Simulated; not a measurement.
# Be3N2 (P6_3/mmc): P_N, q = 0, part 2 of 2

Wanted: the geometry of P_N at charge 0 in Be3N2 (P6_3/mmc), and the states that it brings. We take a cell of 120 host atoms with 1 N taken out and 1 P put in.

Plane-wave PAW DFT, PBEsol; relaxation and single points of a defect supercell.

So far: Starting point; Relaxing the atoms, PBEsol.

**3. Levels and charges at this geometry**

Level of this step: plane-wave PAW DFT, PBEsol; single point of a neutral defect supercell on the structure relaxed with PBEsol.

The relaxed structure is kept and the sampling changed to a 2×2×2 shifted mesh. This run also reports how far each state near the gap is spread.

The sampling is now a 2×2×2 shifted mesh.

Contents of q0.point/input.yaml:

```yaml
crystal:
  checkpoint: "../q0.relax.run"
  host: checkpoint
basis:
  ecutwfc: 420
  xc_grid: 2
hamiltonian:
  xc: pbesol
kpoints:
  mp_grid: { grid: [2, 2, 2], shift: [0.5, 0.5, 0.5] }
scf:
  occupations: { method: fermi_dirac, width: 0.01 }
  max_iter: 100
output:
  forces: true
  eigenvalues: true
  charged_corrections:
    epsilon: [4.54, 4.54, 5.47]
    static_epsilon: [11.71, 11.71, 32.82]
    defect_position: [0.5, 0.5, 0.5]
  eigenstates: { localisation: true }
  populations: true
  band_densities: [{ bands: [v1, v1] }, { bands: [c1, c1] }]
  write_density: true
  write_potential: true
  volumetric_format: npy
checkpoint:
  read: "../q0.relax.run"
  write: "../q0.point.run"
  compress: false
  write_wavefunctions: false
  write_every: 100000
```

Command:

```console
> dft run input.yaml --threads 4 --pin off --max-ram 7536MiB --backend cpu --events-out ev --progress --plain --runs-dir out
```

Numbers of over 12 decimals in the logs are rounded to 6 here.

The program printed:

```text
[...]
crystal.checkpoint: the structure is that of <dir>, a `relax` run, at its step 5: its result, under pbesol at a charge of 0 e; 120 atoms read, 0 with a starting moment; crystal.structure_sha256 for this input is
[...]
Crystal: 120 atoms, lattice volume = 812.349 Å³
Basis set: ecut = 420 eV, 15933 PW (Γ), exchange–correlation on 144×144×144 points (8 copies of the dense FFT grid, shifted against one another)
Bands: 312, of which v1, the nominal top of the filled ones, is band 192 counted from 1 (191 counted from 0)
Symmetry: 1 space group operations
[...]
k-points: 4 of 8 (time reversal used)
[...]
iter 1 solved again at ethr=1.72e-7 eV; its pass at ethr=3.10e-3 eV (dr2=6.60e-4 eV) is discarded
[...]
SCF iter   6: F=-25163.873492 eV  HF=-25163.873492 eV  |F-HF|=8.08e-10  |Δ(HF+E_count)|=   3.03e-9  Δρ=3.33e-7  dr2=1.13e-9  ethr=3.26e-12  ⟨swp⟩=18.2  Hψ=8613  notcnv=0
SCF 1 converged in 6 iterations: F = -25163.873492 eV  dr2 = 1.13e-9
[...]
SCF converged after 6 iterations
Free energy (F): -25163.873492 eV
[...]
Internal energy: -25163.873492 eV  (E = F + TS)
E sigma→0 (E₀):  -25163.873492 eV
Fermi energy:    10.041734 eV
[...]
--- Forces (eV/Å), atoms counted from 1 ---
  atom   1  Be     0.00041053    -0.00398869     0.00066703
  atom   2  Be    -0.00047025    -0.00397434     0.00179526
  [... 3 atoms left out ...]
  atom   6  Be     0.00079661     0.00612390    -0.00737799
  [... 35 atoms left out ...]
  atom  42  Be     0.00363963    -0.00124242     0.00559905
  [... 27 atoms left out ...]
  atom  70  Be    -0.00355614    -0.00164194     0.00487042
  [... 23 atoms left out ...]
  atom  94  Be     0.00352604     0.00110182    -0.00327674
  atom  95  Be    -0.00422277     0.00174143    -0.00428929
  [... 5 atoms left out ...]
  atom 101  Be     0.00011417    -0.00609202     0.00978413
  [... 1 atom left out ...]
  atom 103  Be    -0.00064978     0.00057450     0.00087388
  [... 2 atoms left out ...]
  atom 106  Be    -0.00109577    -0.00134538    -0.00060864
  [... 5 atoms left out ...]
  atom 112  P     -0.00026647     0.00111153     0.00034952
  atom 113  N      0.00162915     0.00923812     0.00066376
  [... 7 atoms left out ...]
  max |Σ_I F_I| component: 1.74e-5 eV/Å
--- Band table (eV) ---
[...]
[... further k-points left out ...]
--- Löwdin populations: 120 sites ---
  site symbol       q [e]
     0     Be      0.5206
     1     Be      0.5202
  [... 3 atoms left out ...]
     5     Be      0.5207
  [... 35 atoms left out ...]
    41     Be      0.5208
  [... 27 atoms left out ...]
    69     Be      0.5208
  [... 23 atoms left out ...]
    93     Be      0.5208
    94     Be      0.5207
  [... 5 atoms left out ...]
   100     Be      0.5207
  [... 1 atom left out ...]
   102     Be      0.5090
  [... 2 atoms left out ...]
   105     Be      0.5090
  [... 5 atoms left out ...]
   111      P      6.8820
   112      N      6.7894
  [... 7 atoms left out ...]
  spilling = 0.049118 (of n_electrons = 384.000000)
--- Band densities, each state counted as filled ---
  window                                       electrons  max residual (eV)  cut levels
  bands: [v1, v1]                               2.000000             1.2e-9           0
  bands: [c1, c1]                               2.000000             1.1e-5           0
```

Wall time 2.2 min (4 threads of Arm Neoverse V1, shared host); peak memory 4.7 GiB.

Under PBEsol at a 2×2×2 shifted mesh the largest force component on this structure is 0.02 eV/Å.

States next to the filling edge at the first k-point, on the run's own zero (eigenstates.tsv). The participation number counts the atoms that a state is spread over, of 120; bands count from 0.

```
spin  band  energy (eV)  occupation  participation  largest share on  share
both   186        7.405        2.00           62.3               N26   0.03
both   187        7.424        2.00           56.4               N30   0.03
both   188        7.582        2.00           60.8               N58   0.03
both   189        7.928        2.00           20.8              P112   0.16
both   190        7.994        2.00           13.3              P112   0.23
both   191        8.100        2.00           26.8              P112   0.14
both   192       12.317        0.00          107.8              Be74   0.01
both   193       12.361        0.00           86.2              Be18   0.02
both   194       12.442        0.00           81.1              Be78   0.03
both   195       12.867        0.00           92.3              Be44   0.02
both   196       12.986        0.00           83.1              Be13   0.04
```

Under PBEsol at the first k-point of a 2×2×2 shifted mesh, the highest filled state is spread over 27 of 120 atoms, and the lowest empty one, 4.22 eV above it, is spread over 108 of 120 atoms.

Valence electrons by atom (Löwdin), nearest atoms first, with the excess over far atoms of the same element, which can also hold differences between inequivalent host sites (the log counts sites from 0):

```
 atom  distance from the centre (Å)  electrons  excess
 P112                          0.00      6.882       -
 Be42                          2.04      0.521   0.001
Be101                          2.04      0.521   0.001
 Be70                          2.04      0.521   0.001
 Be94                          2.04      0.521   0.001
 Be95                          2.05      0.521   0.001
  Be6                          2.05      0.521   0.001
Be103                          2.24      0.509  -0.011
```

Smooth density of the highest filled band in the ac plane at fractional y = 0.500, through the centre, with atoms of Be and N and P within 0.45 Å of it.

Ten steps, logarithmic in the rise over the least value, from '0' (0.00 × 1e-2 Å⁻³) to '9' (8.16 × 1e-2 Å⁻³), each cell a mean:
```
1210000000013434310000000022
0000000000001001100000000000
0000000000000000000121000000
0001000000000001220343100000
0123223100011103564675200000
0235554200012215799986300000
0134433200012214688564200000
0011101000000002344121000000
0000000000222102221011000000
1110000002456425665232100000
3432001003678638886323100122
6642111104799749986312101356
4531012215799738985201101356
0110012324777536764100000233
0000001222444313442000000000
0000000001221000110000000000
0000002344764211100002213210
0000014788986413210013556421
0000014786875312210013435421
0000013553343101100001101210
0000001331011000000000000000
0000000110000000000000000000
0100000000012212100000000011
3310000000024555310000000123
```
Columns run along a (9.8 Å), rows up along c (9.7 Å). Atoms in or near the plane, at fractional coordinates: Be at (0.34, 0.08), Be at (0.16, 0.58), Be at (0.17, 0.92), Be at (0.31, 0.42), Be at (0.00, 0.25), Be at (0.00, 0.75), N at (0.00, 0.00), N at (0.00, 0.50), N at (0.33, 0.25), N at (0.17, 0.75), Be at (0.83, 0.08), Be at (0.69, 0.58), Be at (0.66, 0.92), Be at (0.84, 0.42) and more.

Smooth density of the lowest empty band in the ac plane at fractional y = 0.500, through the centre, with atoms of Be and N and P within 0.45 Å of it.

Values in units of 1e-2 Å⁻³, 13 rows by 16 columns, each cell a mean:
```
1.0 0.1 0.1 0.2 0.5 0.6 0.4 0.1 0.1 0.0 0.1 0.1 0.0 0.1 0.1 0.6
0.3 0.3 0.2 0.3 0.6 0.7 0.4 0.1 0.0 0.1 0.1 0.1 0.1 0.1 0.1 0.2
0.5 0.3 0.4 0.2 0.2 0.2 0.1 0.0 0.0 0.0 0.2 0.2 0.0 0.0 0.1 0.4
0.5 0.2 0.4 0.3 0.1 0.1 0.1 0.0 0.0 0.0 0.2 0.2 0.0 0.0 0.1 0.3
0.5 0.4 0.2 0.3 0.5 0.5 0.4 0.1 0.0 0.1 0.1 0.1 0.1 0.1 0.2 0.3
0.5 0.1 0.1 0.3 0.5 0.6 0.5 0.2 0.1 0.1 0.1 0.1 0.1 0.1 0.1 0.4
1.6 0.2 0.1 0.1 0.2 0.2 0.1 0.1 0.1 0.2 0.3 0.3 0.2 0.1 0.1 1.0
0.2 0.1 0.1 0.1 0.1 0.1 0.1 0.1 0.1 0.4 0.6 0.6 0.5 0.1 0.2 0.2
0.6 0.2 0.1 0.1 0.1 0.1 0.1 0.1 0.0 0.2 0.4 0.4 0.3 0.2 0.3 0.6
0.3 0.1 0.0 0.0 0.1 0.3 0.1 0.0 0.0 0.0 0.0 0.1 0.2 0.5 0.2 0.3
0.6 0.2 0.0 0.0 0.1 0.2 0.1 0.0 0.0 0.1 0.3 0.3 0.3 0.3 0.3 0.5
0.2 0.1 0.1 0.1 0.1 0.1 0.1 0.0 0.1 0.4 0.7 0.7 0.5 0.1 0.2 0.2
1.4 0.2 0.1 0.1 0.1 0.2 0.1 0.1 0.1 0.2 0.5 0.4 0.2 0.1 0.1 0.9
```
Columns run along a (9.8 Å), rows up along c (9.7 Å). Atoms in or near the plane, at fractional coordinates: Be at (0.34, 0.08), Be at (0.16, 0.58), Be at (0.17, 0.92), Be at (0.31, 0.42), Be at (0.00, 0.25), Be at (0.00, 0.75), N at (0.00, 0.00), N at (0.00, 0.50), N at (0.33, 0.25), N at (0.17, 0.75), Be at (0.83, 0.08), Be at (0.69, 0.58), Be at (0.66, 0.92), Be at (0.84, 0.42) and more.

Electrostatic potential energy in the ac plane at fractional y = 0.500, through the centre, with atoms of Be and N and P within 0.45 Å of it. With pseudopotentials it is smooth inside the atoms' cores, unlike the true potential.

Ten even steps from '0' (-49 eV) to '9' (12 eV), each cell a mean:
```
0487447899997204874579999972
7885115899999878841258999998
9986346999999999863479999999
8998778999999999987789999998
4687347999999778974479999985
1474005999997425840049999962
3585126999996214861169999974
7898779999998657887789999998
9987558999999889986568999999
9984126899998778874136999999
4685236899986214775247999985
0278778888983000588778888960
1489998755784001699998645772
7899998512587546899998412688
9999998633689889999998534799
8999999877898778999999877899
5799999964687435899999645886
1489999720176214899998201663
2589999830378557999998302774
7899999986799889999999867987
9999999975689999999998756899
9999999841369999999997413799
4699999842378546999997413785
0288888886786002898898767860
```
Columns run along a (9.8 Å; values clipped at the 3rd and 97th percentile), rows up along c (9.7 Å). Atoms in or near the plane, at fractional coordinates: Be at (0.34, 0.08), Be at (0.16, 0.58), Be at (0.17, 0.92), Be at (0.31, 0.42), Be at (0.00, 0.25), Be at (0.00, 0.75), N at (0.00, 0.00), N at (0.00, 0.50), N at (0.33, 0.25), N at (0.17, 0.75), Be at (0.83, 0.08), Be at (0.69, 0.58), Be at (0.66, 0.92), Be at (0.84, 0.42) and more.

**4. What came out**

* charge: 0
* total moment: none, the run has no spin polarisation
* energy gained in the first finished relaxation of this state as set up: 5.93 eV, from the randomly displaced start
* largest displacement from the ideal sites: 0.24 Å
* neighbours of P112: Be 2.04, Be 2.04, Be 2.04, Be 2.04, Be 2.04, Be 2.04 Å
* move of P112 off its site: 0.00 Å
* highest filled state at the first k-point: spread over 27 of 120 atoms
* lowest empty state at the first k-point: 4.22 eV above it, spread over 108 of 120 atoms

In words: At charge 0 the cell relaxes by 5.93 eV from its start (a figure that depends in part on that start) in its first finished relaxation; after the last one (PBEsol) atoms stand up to 0.24 Å from the ideal sites; at the first k-point the highest filled state is spread over 27 of 120 atoms and the lowest empty one lies 4.22 eV above it. place-levels (PBEsol) holds charge 0 at 0 μB, and puts (+1/0) at -0.02 eV and (0/−1) at 3.25 eV (with band filling) above the valence top, with a gap of 3.25 eV. The energy fell by 5.927 eV from the randomly displaced start; against the sites as typed, Be101 ends farthest off, by 0.24 Å, once the mean shift is taken out. Keep in mind: PBEsol makes the gap too small and tends to spread out bound carriers.

[Logs are printed without paths, hosts, clocks, repeated set-up lines and the standing remarks that a program may print on its own settings, such as how far it seeks lower states.]

[Hosts, paths, dates, database ids (printed as entryN), source tags and the programs' standing remarks are cut or masked in the printed files.]

[A defect's name tells the site on which it was built; relaxed atoms can leave that site.]

[For some hosts the program warned that the k-mesh of the response run may be too coarse for force constants and the static dielectric constant; such warnings are not shown here.]
